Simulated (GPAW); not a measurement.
# How HfS2 absorbs and reflects light

Aim: the dielectric function of HfS2, and the optical constants that follow from it.

Calculated with GPAW 26.7.0; DFT, LDA, plane-wave PAW (GPAW data sets), scalar-relativistic, RPA, optical limit.

## (1) The structure

It takes space group P-3m1 (No. 164, trigonal). Conventional cell: a = 3.640 Å, b = 3.640 Å, c = 6.056 Å, α = 90.00°, β = 90.00°, γ = 120.00°. Nearest to Hf lie 6 S at 2.54 Å. Nearest to S lie 3 Hf at 2.54 Å. Farther neighbours and most contacts between anions are not listed.

## (2) Ground state

First the ground state: is it a metal or has it a gap?

This step: DFT, LDA, plane-wave PAW (GPAW data sets), scalar-relativistic, ground state (GPAW 26.7.0).

gs.py

```python
from ase import Atoms
from ase.dft.bandgap import bandgap
from gpaw import GPAW, PW, FermiDirac

atoms = Atoms(['Hf', 'S', 'S'],
              cell=[[3.639664179986, 0.000000000000, 0.000000000000],
                    [-1.819832089993, 3.152041641112, 0.000000000000],
                    [0.000000000000, 0.000000000000, 6.055562470000]],
              scaled_positions=[[0.000000000000, 0.000000000000, 0.000000000000],
                                [0.333333333333, 0.666666666667, 0.236047950000],
                                [0.666666666667, 0.333333333333, 0.763952050000]],
              pbc=[True, True, True])
atoms.calc = GPAW(mode=PW(400), xc='LDA', kpts={'size': (9, 9, 4), 'gamma': True},
                  occupations=FermiDirac(0.05), maxiter=150, txt='gs.txt')
print('energy (eV)', atoms.get_potential_energy())
print('Fermi level (eV)', atoms.calc.get_fermi_level())
print('valence electrons', atoms.calc.get_number_of_electrons())
print('gap (eV)', bandgap(atoms.calc, output=None)[0])
print('direct gap (eV)', bandgap(atoms.calc, direct=True, output=None)[0])
atoms.calc.write('gs.gpw')
```

Run with:

```sh
> OMP_NUM_THREADS=1 python gs.py
```

Numbers of over 12 decimals in the logs are rounded to 6 here.

The program printed:

```text
__  _  _
 | _ |_)|_||  |
 |__||  | ||/\| - 26.7.0

Versions:
  Python: 3.12.14
  ASE:    3.29.0
  Numpy:  2.5.5
  Scipy:  1.18.1
  Libxc:  7.0.0

Input parameters:
  mode=PW(ecut=400.0),
  kpts=MonkhorstPack(size=(9, 9, 4), gamma=True),
  maxiter=150,
  occupations=Occupations(name='fermi-dirac', width=0.05, fixmagmom=False),
  xc=XC(name='LDA')

Diagonalizing LCAO Hamiltonian
Converting LCAO to pw mode

            S

        S

       Hf

Atoms  # Å, Bohr magnetons
|   | symbol |         x |        y |        z |    initial magnetic moments |
| 0 |     Hf |  0.000000 | 0.000000 | 0.000000 | ( 0.0000,  0.0000,  0.0000) |
| 1 |      S | -0.000000 | 2.101361 | 1.429403 | ( 0.0000,  0.0000,  0.0000) |
| 2 |      S |  1.819832 | 1.050681 | 4.626159 | ( 0.0000,  0.0000,  0.0000) |

Unit cell  # Å
| periodic |         x |        y |        z |  lengths |     angles |
|      yes |  3.639664 | 0.000000 | 0.000000 | 3.639664 |  90.000000 |
|      yes | -1.819832 | 3.152042 | 0.000000 | 3.639664 |  90.000000 |
|      yes |  0.000000 | 0.000000 | 6.055562 | 6.055562 | 120.000000 |

Number of symmetries: 12
Symmetry operations  # r_c * U_cc + t_c -> r_c
|    | kind |            matrix            |
|  0 |  σ   |  1, 1, 0,  0,-1, 0,  0, 0, 1 |
|  1 |  S6  |  1, 1, 0, -1, 0, 0,  0, 0,-1 |
|  2 |  E   |  1, 0, 0,  0, 1, 0,  0, 0, 1 |
|  3 |  C2  |  1, 0, 0, -1,-1, 0,  0, 0,-1 |
|  4 |  C2  |  0, 1, 0,  1, 0, 0,  0, 0,-1 |
|  5 |  C3  |  0, 1, 0, -1,-1, 0,  0, 0, 1 |
|  6 |  S6  |  0,-1, 0,  1, 1, 0,  0, 0,-1 |
|  7 |  σ   |  0,-1, 0, -1, 0, 0,  0, 0, 1 |
|  8 |  σ   | -1, 0, 0,  1, 1, 0,  0, 0, 1 |
|  9 |  i   | -1, 0, 0,  0,-1, 0,  0, 0,-1 |
| 10 |  C3  | -1,-1, 0,  1, 0, 0,  0, 0, 1 |
| 11 |  C2  | -1,-1, 0,  0, 1, 0,  0, 0,-1 |

BZ-sampling:
  Number of BZ points: 324
  Number of IBZ points: 43

  Monkhorst-Pack size: [9, 9, 4]
  Monkhorst-Pack shift: [0.0, 0.0, 0.125]

K-points  # in reciprocal-cell coordinates
|     |                                coordinates |     weight |
|   0 | (  0.00000000,   0.00000000,   0.00000000) | 0.00308642 |
|   1 | (  0.00000000,   0.00000000,   0.25000000) | 0.00617284 |
|   2 | (  0.00000000,   0.00000000,   0.50000000) | 0.00308642 |
|   3 | (  0.11111111,   0.00000000,  -0.25000000) | 0.01851852 |
|   4 | (  0.11111111,   0.00000000,   0.00000000) | 0.01851852 |
|   5 | (  0.11111111,   0.00000000,   0.25000000) | 0.01851852 |
|   6 | (  0.11111111,   0.00000000,   0.50000000) | 0.01851852 |
|   7 | (  0.22222222,  -0.11111111,   0.00000000) | 0.01851852 |
|   8 | (  0.22222222,  -0.11111111,   0.25000000) | 0.03703704 |
|   9 | (  0.22222222,  -0.11111111,   0.50000000) | 0.01851852 |
| ... |                                            |            |
|  42 | (  0.44444444,   0.44444444,   0.50000000) | 0.01851852 |

Plane wave coefficients: 1290
Cutoff: 400.0 eV

Spin-components: 1 (collinear spins)
Bands:           19
Projectors:      16
Spin-degeneracy: 2
Datatype:        complex128

Parallelization:
  kpt:    1
  domain: 1
  band:   1

Density:
  Valence electrons: 24.0
  Components: 1
  Grid points: [18 18 28]
  Charge: 0.0  # |e|

Potential:
  Grid points: [18 18 28]

species:
  Hf:
    name:    Hafnium
    id:
    Z:       72.0
    valence: 12
    core:    60
    charge:  0.0  # [|e|]
    compensation charges:
      type: gauss
      rc: 0.41  # [Å]
      lmax: 2
    cutoffs:
      filter: 2.36  # [Å]
      core: 4.02  # [Å]
    projectors
    | kind |    occ | energy [eV] | rcut [Å] |
    |   5s |  2.000 |     -66.988 |    1.397 |
    |   6s |  2.000 |      -5.250 |    1.397 |
    |   5p |  6.000 |     -35.740 |    1.307 |
    |   6p |  0.000 |      -1.470 |    1.307 |
    |   5d |  2.000 |      -2.880 |    1.334 |
    |    d |        |      24.331 |    1.334 |

    Using partial waves for Hf as LCAO basis

  S:
    name:    Sulfur
    id:
    Z:       16.0
    valence: 6
    core:    10
    charge:  0.0  # [|e|]
    compensation charges:
      type: gauss
      rc: 0.24  # [Å]
      lmax: 2
    cutoffs:
      filter: 1.77  # [Å]
      core: 1.66  # [Å]
    projectors
    | kind |    occ | energy [eV] | rcut [Å] |
    |   3s |  2.000 |     -17.278 |    0.974 |
    |   3p |  4.000 |      -7.106 |    0.979 |
    |    s |        |       9.933 |    0.974 |
    |    p |        |      20.105 |    0.979 |
    |    d |        |       0.000 |    0.900 |

    Using partial waves for S as LCAO basis

Reference energy: -431290.496375  # eV

eigensolver:
  PPCG
  Converge bands: occupied
  niter=2

density mixing:
  MSR1-Mixer
  Pratt-step length: 0.05
  Maximum mixing coefficient: 0.75
  Old densities: 10
  SVD Regularization: 0.005
  Good broyden scale: 1.0
  Trust region scale: 1.0
  Backstep threshold: 4.0
  History deletion threshold: 6.0
  Fourier metric: weight=20.0, sigma=0.015

occupation numbers:
  Fermi-Dirac:
    width: 0.0500  # eV

poisson solver:
  ecut: 3200.0  # eV

xc functional:
  name: None

convergence criteria:
- Maximum [total energy] change in last 3 cyles: 0.0005 eV / valence electron
- Maximum integral of absolute [dens]ity change: 0.0001 electrons / valence electron
- Maximum integral of absolute [eigenst]ate change: 4e-08 eV^2 / valence electron
maximum number of iterations: 150

SCF iterations
|iter     |      energy | eigst |  dens |
|iter:   1||  -23.217669 | -0.05 |       |
|iter:   2||  -23.035524 | -1.78 | -1.03 |
|iter:   3||  -22.398331 | -1.09 | -1.08 |
|iter:   4||  -22.387580 | -2.31 | -1.60 |
|iter:   5||  -22.383747 | -3.10 | -1.88 |
|iter:   6||  -22.381638c| -3.58 | -2.13 |
|iter:   7||  -22.381644c| -5.32 | -3.31 |
|iter:   8||  -22.381645c| -6.56 | -3.75 |
|iter:   9||  -22.381645c| -7.80c| -4.77c|

Converged in 9 steps
SCF loop duration: 18.086 s (2.010 s/step)
Energy contributions relative to reference atoms: (reference = -431290.496375)

Energy contributions:
  Kinetic:          15.954195
  Coulomb:         -18.919691
  Zero:             -0.362675
  External:          0.000000
  Xc:              -19.053474
  Entropy:          -0.000002
  Spinorbit:         0.000000
  ----------------------------
  Free energy:     -22.381646
  Extrapolated:    -22.381645

dipole moment: (-6.631763, -11.486551, -22.067451)  # |e|*Ang

Fermi level: 5.117
Eigenvalues  # (at kpt = [0.000, 0.000, 0.000])
| band index |      eig [eV] | occ [0-2] |
|          0 |       -57.264 |     2.000 |
|        ... |               |           |
|          4 |        -8.385 |     2.000 |
|          5 |        -6.711 |     2.000 |
|          6 |        -0.024 |     2.000 |
|          7 |         1.811 |     2.000 |
|          8 |         1.811 |     2.000 |
|          9 |         4.519 |     2.000 |
|         10 |         4.555 |     2.000 |
|         11 |         4.555 |     2.000 |
|         12 |         6.445 |     0.000 |
|         13 |         6.445 |     0.000 |
|         14 |         7.114 |     0.000 |
|         15 |         9.804 |     0.000 |
|         16 |        10.080 |     0.000 |
|         17 |        10.080 |     0.000 |
|         18 |        10.327 |     0.000 |

Gap: 1.058 eV
Transition (v -> c):
  (s=0, k=4, n=11, [0.11, 0.00, 0.00]) -> (s=0, k=35, n=12, [0.44, 0.00, 0.50])
Direct/indirect transitions are different
Direct gap: 1.835 eV
Transition at: (s=0, k=18, n=11, [0.33, 0.00, -0.25])

--- standard output ---
energy (eV) -22.381645
Fermi level (eV) 5.117161
valence electrons 24.0
gap (eV) 1.058258
direct gap (eV) 1.834691
```

Run time: 20 s. Hardware: 1 thread of Arm Neoverse V1, shared host; peak memory 0.16 GiB.

This step gave:

| Property | Result |
| --- | --- |
| energy | -22.38 eV |
| Fermi energy | 5.117 eV |
| gap on the k-mesh | 1.058 eV |
| direct gap on the mesh | 1.835 eV |
| electrons | 24 |

There is a gap, 1.06 eV on this mesh (points off the mesh can give less), so no carriers' term is needed.

## (3) Bands for the response

The response needs many more empty bands than the density does.

This step: DFT, LDA, plane-wave PAW (GPAW data sets), scalar-relativistic, bands at fixed density (GPAW 26.7.0).

nscf.py

```python
from ase.dft.bandgap import bandgap
from gpaw import GPAW, FermiDirac

calc = GPAW('gs.gpw').fixed_density(kpts={'size': (12, 12, 8), 'gamma': True}, nbands=52, convergence={'bands': 46},
                                    occupations=FermiDirac(0.001), txt='nscf.txt')
print('gap (eV)', bandgap(calc, output=None)[0])
print('direct gap (eV)', bandgap(calc, direct=True, output=None)[0])
print('top band over the Fermi level (eV)', min(calc.get_eigenvalues(kpt=k)[45] for k in range(len(calc.get_ibz_k_points()))) - calc.get_fermi_level())
calc.write('full.gpw', mode='all')
```

Run with:

```sh
> OMP_NUM_THREADS=1 python nscf.py
```

The program printed:

```text
Diagonalizing LCAO Hamiltonian
Converting LCAO to pw mode
convergence criteria:
- Maximum integral of absolute [eigenst]ate change: 4e-08 eV^2 / valence electron
maximum number of iterations: 150

SCF iterations
|iter     |      energy | eigst |  dens |
|iter:   1||             | +3.43 |       |
|iter:   2||             | +2.20 |       |
|iter:   3||             | +1.22 |       |
|iter:   4||             | +0.07 |       |
|iter:   5||             | -0.84 |       |
|iter:   6||             | -1.88 |       |
|iter:   7||             | -2.74 |       |
|iter:   8||             | -3.75 |       |
|iter:   9||             | -4.55 |       |
|iter:  10||             | -5.47 |       |
|iter:  11||             | -6.21 |       |
|iter:  12||             | -6.93 |       |
|iter:  13||             | -7.51c|       |
SCF steps: 13
  __  _  _
 | _ |_)|_||  |
 |__||  | ||/\| - 26.7.0

Versions:
  Python: 3.12.14
  ASE:    3.29.0
  Numpy:  2.5.5
  Scipy:  1.18.1
  Libxc:  7.0.0

Input parameters:
  mode=PW(ecut=400.0),
  convergence={'bands': 46},
  gpts=array([18, 18, 28]),
  kpts=MonkhorstPack(size=(12, 12, 8), gamma=True),
  maxiter=150,
  nbands=52,
  occupations=Occupations(name='fermi-dirac', width=0.001, fixmagmom=False),
  parallel={},
  xc=XC(name='LDA')

--- standard output ---
gap (eV) 1.039951
direct gap (eV) 1.783540
top band over the Fermi level (eV) 27.036464
```

The job ended after 3.4 min (1 thread; peak memory 0.32 GiB).

Read-outs, printed or worked out from the files:

```
gap on the k-mesh      : 1.040 eV
direct gap on the mesh : 1.784 eV
```

[end of part 1 of 2]

[Machine, clock and banner lines and Python warnings are left out of the logs.]

[Logs are printed without paths, hosts, clocks, repeated set-up lines and the standing remarks that a program may print on its own settings, such as how far it seeks lower states.]

[Hosts, paths, dates, database ids (printed as entryN), source tags and the programs' standing remarks are cut or masked in the printed files.]
